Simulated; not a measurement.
**BN (F-43m): how ε∞ follows the gap**

The empty bands of BN (F-43m) are shifted up rigidly by Δ, and ε∞ is computed for each shift.

The structure is cubic, space group F-43m (No. 216). Conventional cell: a = 3.615 Å, b = 3.615 Å, c = 3.615 Å, α = 90.00°, β = 90.00°, γ = 90.00°. N on site c has 4 B at 1.57 Å as nearest neighbours. B on site a is surrounded by 4 N at 1.57 Å.

Method: PBE, independent particles, k-mesh 12×12×12 with interpolation inside its cells, Gaussian parameter 0.1 eV.

Launch of the response step: `dft run input.yaml --threads 4 --pin off --max-ram 8192MiB --backend cpu --events-out ev --progress --plain --runs-dir out`. The series took 55 s in all, on 4 threads of Intel(R) Xeon(R) Processor @ 2.50GHz (Skylake/Cascade Lake) (shared host).

```tsv
Δ (eV)	ε∞
0.00	4.709
0.40	4.596
0.80	4.491
1.20	4.392
1.60	4.299
2.00	?
```

With one effective transition at E₀ and fixed dipole strength, ε∞ − 1 = A/(E₀ + Δ), so 1/(ε∞ − 1) is linear in Δ.

Working, on the rows shown:

| x = Δ (eV) | y = 1/(ε∞ − 1) |
| --- | --- |
| 0 | 0.269614 |
| 0.4 | 0.278087 |
| 0.8 | 0.286451 |
| 1.2 | 0.294811 |
| 1.6 | 0.303122 |

Means: x̄ = 0.8, ȳ = 0.28642. Σ(x − x̄)(y − ȳ) = 0.0335, Σ(x − x̄)² = 1.6. Slope = 0.0335 / 1.6 = 0.02093; intercept = ȳ − slope · x̄ = 0.26967. Turned back into ε∞, the line misses the rows shown by at most 0.00075.

Question: Fill in the last column of the withheld row.

Answer: At x = 2 the line gives y = 0.31154, that is 4.210. The run gave 4.211, so the extrapolation is off by 0.0011, 0.2 % of the range in the table.

Refitted with all rows, the slope is 0.0209 and the intercept 0.26969. These give E₀ = intercept/slope = 12.9 eV. Over the first step ε∞ falls by 6 % per eV. Excitons are left out and so are local fields; PBE gaps are as a rule too small.

[Logs are printed without paths, hosts, clocks, repeated set-up lines and the standing remarks that a program may print on its own settings, such as how far it seeks lower states.]
